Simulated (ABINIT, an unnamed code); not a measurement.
# SrGaSiH (P3m1): bands and cutoff in G0W0 with ABINIT, part 2 of 2

What does each rung of G0W0 on SrGaSiH (P3m1) buy?

ABINIT 10.8.3; LDA and many-body steps on it, plane waves. Known limits of the many-body steps: not at the basis limit; mesh may overstate the screening; no spin-orbit coupling; coarse k mesh.

So far. Step 3 (Screening, 3×3×2 mesh, 33 bands, screening to 62.6 eV): Local fields lower ε∞ by 11 %. On a Γ-centred mesh this coarse the value itself is usually too large, while a short band sum pulls it down. Step 4 (33 bands, 62.6 eV): The gap on the mesh goes from 0.67 eV to 1.29 eV, a correction of +0.62 eV.

## Step 6: 68 bands, 114.3 eV

This step: G0W0 on LDA, plane waves, norm-conserving pseudopotentials.

Contents of run.abi:

```
acell 3*1.0 Angstrom
rprim 
  4.188100000006 -0.000000000001 0.000000000000
  -2.094050000002 3.627000993595 0.000000000000
  0.000000000000 0.000000000000 5.002500000000
ntypat 4
znucl 38 31 14 1
natom 4
typat 1 2 3 4
xred 
  0.000000000000 0.000000000000 0.000000000000
  0.666666666667 0.333333333333 0.549400000000
  0.333333333333 0.666666666667 0.444400000000
  0.666666666667 0.333333333333 0.903100000000
pp_dirpath "pseudos"
pseudos "Sr.upf, Ga.upf, Si.upf, H.upf"
ecut 45
ngkpt 3 3 2
nshiftk 1
shiftk 0 0 0
kptopt 1
chksymbreak 0
istwfk *1
occopt 1
irdwfk 1
optdriver 4
nband 68
gwcalctyp 0
ecutsigx 45
symsigma 1
nkptgw 3
kptgw 
  0.0000000000 0.0000000000 0.5000000000
  0.3333333333 0.3333333333 0.0000000000
  0.0000000000 0.0000000000 0.0000000000
bdgw 
  16 21
  17 20
  17 21
ecuteps 4.2
irdscr 1
ppmodel 1
indata_prefix "in"
outdata_prefix "out"
tmpdata_prefix "tmp"
```

Run with:

```console
> OMP_NUM_THREADS=1 mpirun -n 4 abinit run.abi > log
```

Numbers of over 12 decimals in the logs are rounded to 6 here.

The program printed:

```text
.Version 10.8.3 of ABINIT. v10.8.2 released Aug 2026.

 Symmetries : space group P3 m 1 (#156); Bravais hP (primitive hexag.)
[... echo of the input left out ...]
== DATASET  1 ==================================================================
-   mpi_nproc: 4, omp_nthreads: 1 (-1 if OMP is not activated)

--- !DatasetInfo
iteration_state: {dtset: 1, }
dimensions: {natom: 4, nkpt: 6, mband: 68, nsppol: 1, nspinor: 1, nspden: 1, mpw: 7415, }
cutoff_energies: {ecut:  45.0, pawecutdg:  -1.0, }
electrons: {nelect:   3.60000000E+01, charge:   0.00000000E+00, occopt:   1.00000000E+00, tsmear:   1.00000000E-02, }

 SIGMA: Calculation of the GW corrections

 Based on a program developped by R.W. Godby, V. Olevano, G. Onida, and L. Reining.
 Incorporated in ABINIT by V. Olevano, G.-M. Rignanese, and M. Torrent.
.Using double precision arithmetic ; gwpc =  8

[... cell and pseudopotentials left out ...]
--------------------------------------------------------------------------------

 ==== K-mesh for the wavefunctions ====
 Number of points in the irreducible wedge :     6
[... list of points left out ...]
 Together with  6 symmetry operations and time-reversal symmetry
 yields    18 points in the full Brillouin Zone.

 ==== Q-mesh for screening function ====
 Number of points in the irreducible wedge :     6
[... list of points left out ...]
 Together with  6 symmetry operations and time-reversal symmetry
 yields    18 points in the full Brillouin Zone.

 vcoul_init : cutoff-mode = AUXILIARY_FUNCTION
 q-points for optical limit:   1
     1)      0.000010    0.000020    0.000030
 setmesh: FFT mesh size selected  =    45x   45x   60
          total number of points  =       121500

 Number of electrons calculated from density =   36.0000; Expected =   36.0000
[...]
number of plane-waves for wavefunctions          7415
 number of bands                                    68
 number of q-points in IBZ                           6
 number of frequencies                               2
 number of real frequencies                          1
 number of imag frequencies                          1

 matrix elements of self-energy operator (all in [eV])

 Perturbative Calculation

--- !SelfEnergy_ee
iteration_state: {dtset: 1, }
kpoint     : [   0.000,    0.000,    0.500, ]
spin       : 1
KS_gap     :    0.880
QP_gap     :    1.731
Delta_QP_KS:    0.851
data: !SigmaeeData |
     Band     E0 <VxcDFT>   SigX SigC(E0)      Z dSigC/dE  Sig(E)    E-E0       E
       16   5.890 -11.718 -13.136   1.445   0.776  -0.289 -11.697   0.021   5.911
       17   5.890 -11.718 -13.136   1.445   0.776  -0.289 -11.697   0.021   5.911
       18   6.154 -10.795 -12.022   1.115   0.775  -0.290 -10.881  -0.086   6.067
[...]
--- !SelfEnergy_ee
iteration_state: {dtset: 1, }
kpoint     : [   0.333,    0.333,    0.000, ]
spin       : 1
KS_gap     :    1.565
QP_gap     :    2.155
Delta_QP_KS:    0.589
data: !SigmaeeData |
     Band     E0 <VxcDFT>   SigX SigC(E0)      Z dSigC/dE  Sig(E)    E-E0       E
[...]
--- !SelfEnergy_ee
iteration_state: {dtset: 1, }
kpoint     : [   0.000,    0.000,    0.000, ]
spin       : 1
KS_gap     :    1.462
QP_gap     :    2.003
Delta_QP_KS:    0.541
data: !SigmaeeData |
     Band     E0 <VxcDFT>   SigX SigC(E0)      Z dSigC/dE  Sig(E)    E-E0       E
[...]
20   9.244 -10.669  -6.003  -3.960   0.778  -0.285 -10.119   0.549   9.794
       21   9.244 -10.669  -6.003  -3.960   0.778  -0.285 -10.119   0.549   9.794

== END DATASET(S) ==============================================================
================================================================================

 -outvars: echo values of variables after computation  --------
           etotal      0.0000000000E+00
            nband          68
             nkpt           6
          spgroup         156
 [... the other variables as echoed above ...]

 Calculation completed.
```

This step gave:

```yaml
g0w0_gap_on_the_points_computed: 1.299 eV
starting_gap_on_the_mesh: 0.6675 eV
k_of_the_valence_top: 0, 0, 0.5
k_of_the_conduction_bottom: 0.3333, 0.3333, 0
z_at_the_valence_top: 0.775
z_at_the_conduction_bottom: 0.793
least_direct_g0w0_gap_on_the_computed_points: 1.731 eV
```

Against G0W0 in ABINIT (3×3×2 mesh, 33 bands, screening to 62.6 eV, Godby-Needs plasmon pole), the gap moves by +0.007 eV.

## Step 7: Screening, 3×3×2 mesh, 141 bands, screening to 176.9 eV

This step: RPA screening on LDA, plane waves, norm-conserving pseudopotentials.

Changes to run.abi since step 6:

```diff
@@ -25,19 +25,8 @@
 irdwfk 1
-optdriver 4
-nband 68
-gwcalctyp 0
-ecutsigx 45
-symsigma 1
-nkptgw 3
-kptgw 
-  0.0000000000 0.0000000000 0.5000000000
-  0.3333333333 0.3333333333 0.0000000000
-  0.0000000000 0.0000000000 0.0000000000
-bdgw 
-  16 21
-  17 20
-  17 21
-ecuteps 4.2
-irdscr 1
-ppmodel 1
+optdriver 3
+nband 141
+ecuteps 6.5
+inclvkb 2
+awtr 1
+symchi 1
 indata_prefix "in"
```

The program printed:

```text
.Version 10.8.3 of ABINIT. v10.8.2 released Aug 2026.

 Symmetries : space group P3 m 1 (#156); Bravais hP (primitive hexag.)
[... echo of the input left out ...]
== DATASET  1 ==================================================================
-   mpi_nproc: 4, omp_nthreads: 1 (-1 if OMP is not activated)

--- !DatasetInfo
iteration_state: {dtset: 1, }
dimensions: {natom: 4, nkpt: 6, mband: 141, nsppol: 1, nspinor: 1, nspden: 1, mpw: 7415, }
cutoff_energies: {ecut:  45.0, pawecutdg:  -1.0, }
[...]
--------------------------------------------------------------------------------
[... chi0 elements left out ...]
 For q-point:  0.000010 0.000020 0.000030
  dielectric constant =  41.5760
  dielectric constant without local fields =  45.9069

  Average fulfillment of the sum rule on Im[epsilon] for q-point    1 :     53.06  [%]
[... wings left out ...]
  q-point number  2        q = ( 0.333333, 0.000000, 0.000000) [r.l.u.]
--------------------------------------------------------------------------------
[... chi0 elements left out ...]
  Average fulfillment of the sum rule on Im[epsilon] for q-point    2 :     56.63  [%]

 [... 4 further q-points ...]
```

Numbers from this step:

| Property | Result |
| --- | --- |
| ε∞ with local fields, on this mesh, along the program's q direction | 41.58 |
| the same without local fields | 45.91 |
| plasma frequency | 25.56 eV |
| plane waves in the screening matrix | 425 |

## Step 8: 141 bands, 176.9 eV

This step: G0W0 on LDA, plane waves, norm-conserving pseudopotentials.

Changes to run.abi since step 7:

```diff
@@ -25,8 +25,19 @@
 irdwfk 1
-optdriver 3
+optdriver 4
 nband 141
+gwcalctyp 0
+ecutsigx 45
+symsigma 1
+nkptgw 3
+kptgw 
+  0.0000000000 0.0000000000 0.5000000000
+  0.3333333333 0.3333333333 0.0000000000
+  0.0000000000 0.0000000000 0.0000000000
+bdgw 
+  16 21
+  17 20
+  17 21
 ecuteps 6.5
-inclvkb 2
-awtr 1
-symchi 1
+irdscr 1
+ppmodel 1
 indata_prefix "in"
```

The program printed:

```text
.Version 10.8.3 of ABINIT. v10.8.2 released Aug 2026.

 Symmetries : space group P3 m 1 (#156); Bravais hP (primitive hexag.)
[... echo of the input left out ...]
== DATASET  1 ==================================================================
-   mpi_nproc: 4, omp_nthreads: 1 (-1 if OMP is not activated)

--- !DatasetInfo
iteration_state: {dtset: 1, }
dimensions: {natom: 4, nkpt: 6, mband: 141, nsppol: 1, nspinor: 1, nspden: 1, mpw: 7415, }
cutoff_energies: {ecut:  45.0, pawecutdg:  -1.0, }
[...]
Band     E0 <VxcDFT>   SigX SigC(E0)      Z dSigC/dE  Sig(E)    E-E0       E
[...]
20   9.244 -10.669  -6.003  -4.359   0.776  -0.289 -10.431   0.238   9.482
       21   9.244 -10.669  -6.003  -4.359   0.776  -0.289 -10.431   0.238   9.482

== END DATASET(S) ==============================================================
================================================================================

 -outvars: echo values of variables after computation  --------
           etotal      0.0000000000E+00
            nband         141
             nkpt           6
          spgroup         156
 [... the other variables as echoed above ...]

 Calculation completed.
```

Numbers from this step:

| Quantity | Value |
| --- | --- |
| G0W0 gap on the points computed | 1.338 eV |
| starting gap on the mesh | 0.6675 eV |
| k of the valence top | 0, 0, 0.5 |
| k of the conduction bottom | 0.3333, 0.3333, 0 |
| least direct G0W0 gap on the computed points | 1.692 eV |

Against G0W0 in ABINIT (3×3×2 mesh, 68 bands, screening to 114.3 eV, Godby-Needs plasmon pole), the gap moves by +0.039 eV.

## Step 9: Side by side

```
                run   mesh  bands  screening cutoff (eV)  DFT gap (eV)  gap on the mesh (eV)  direct (eV)  ε∞ used
  33 bands, 62.6 eV  3×3×2     33                   62.6         0.667                 1.292        1.835    40.99
 68 bands, 114.3 eV  3×3×2     68                  114.3         0.667                 1.299        1.731    41.36
141 bands, 176.9 eV  3×3×2    141                  176.9         0.667                 1.338        1.692    41.58
```

## Step 10: Summary of results

```
33 bands, 62.6 eV   : 1.292 eV
68 bands, 114.3 eV  : 1.299 eV
141 bands, 176.9 eV : 1.338 eV
known limits        : not at the basis limit; mesh may overstate the screening; no spin-orbit coupling; coarse k mesh
```

**Reading.** From the first rung to the last the gap moves by +0.05 eV. The steps are not yet shrinking, so no limit is drawn. In the G0W0 runs levels were corrected at 3 k points alone, so a gap called «on the mesh» is the least over those, and an edge elsewhere would be missed. A denser mesh or path gives a starting gap of 0.32 eV: the GW mesh misses a band edge, so its gaps are not the fundamental one. The 3×3×2 mesh is coarse for this cell, which bears on the long-range parts of exchange and screening. The RPA ε∞ on this mesh reaches over 25; with a narrow direct gap a coarse mesh can overstate it, and the correction is then too small. The many-body steps are scalar-relativistic: spin-orbit coupling is not in them.

[Paths, hosts, dates, memory and timing lines, banners, echoed tables and standing remarks are left out of the program output.]

[Logs are printed without paths, hosts, clocks, repeated set-up lines and the standing remarks that a program may print on its own settings, such as how far it seeks lower states.]

[Runs of the session that timed out or met a known fault of the program may be left out.]

[Hosts, paths, dates, database ids (printed as entryN), source tags and the programs' standing remarks are cut or masked in the printed files.]

[G0W0 gaps are taken among the corrected bands and points alone; a level outside them can change the order at an edge.]

[Where the unnamed code stands beside ABINIT at settings called matched, ABINIT's density can come from a denser mesh and the files from another edition; pairs whose starting gaps differed by over 0.03 eV were left out, so agreement reads better than it is.]
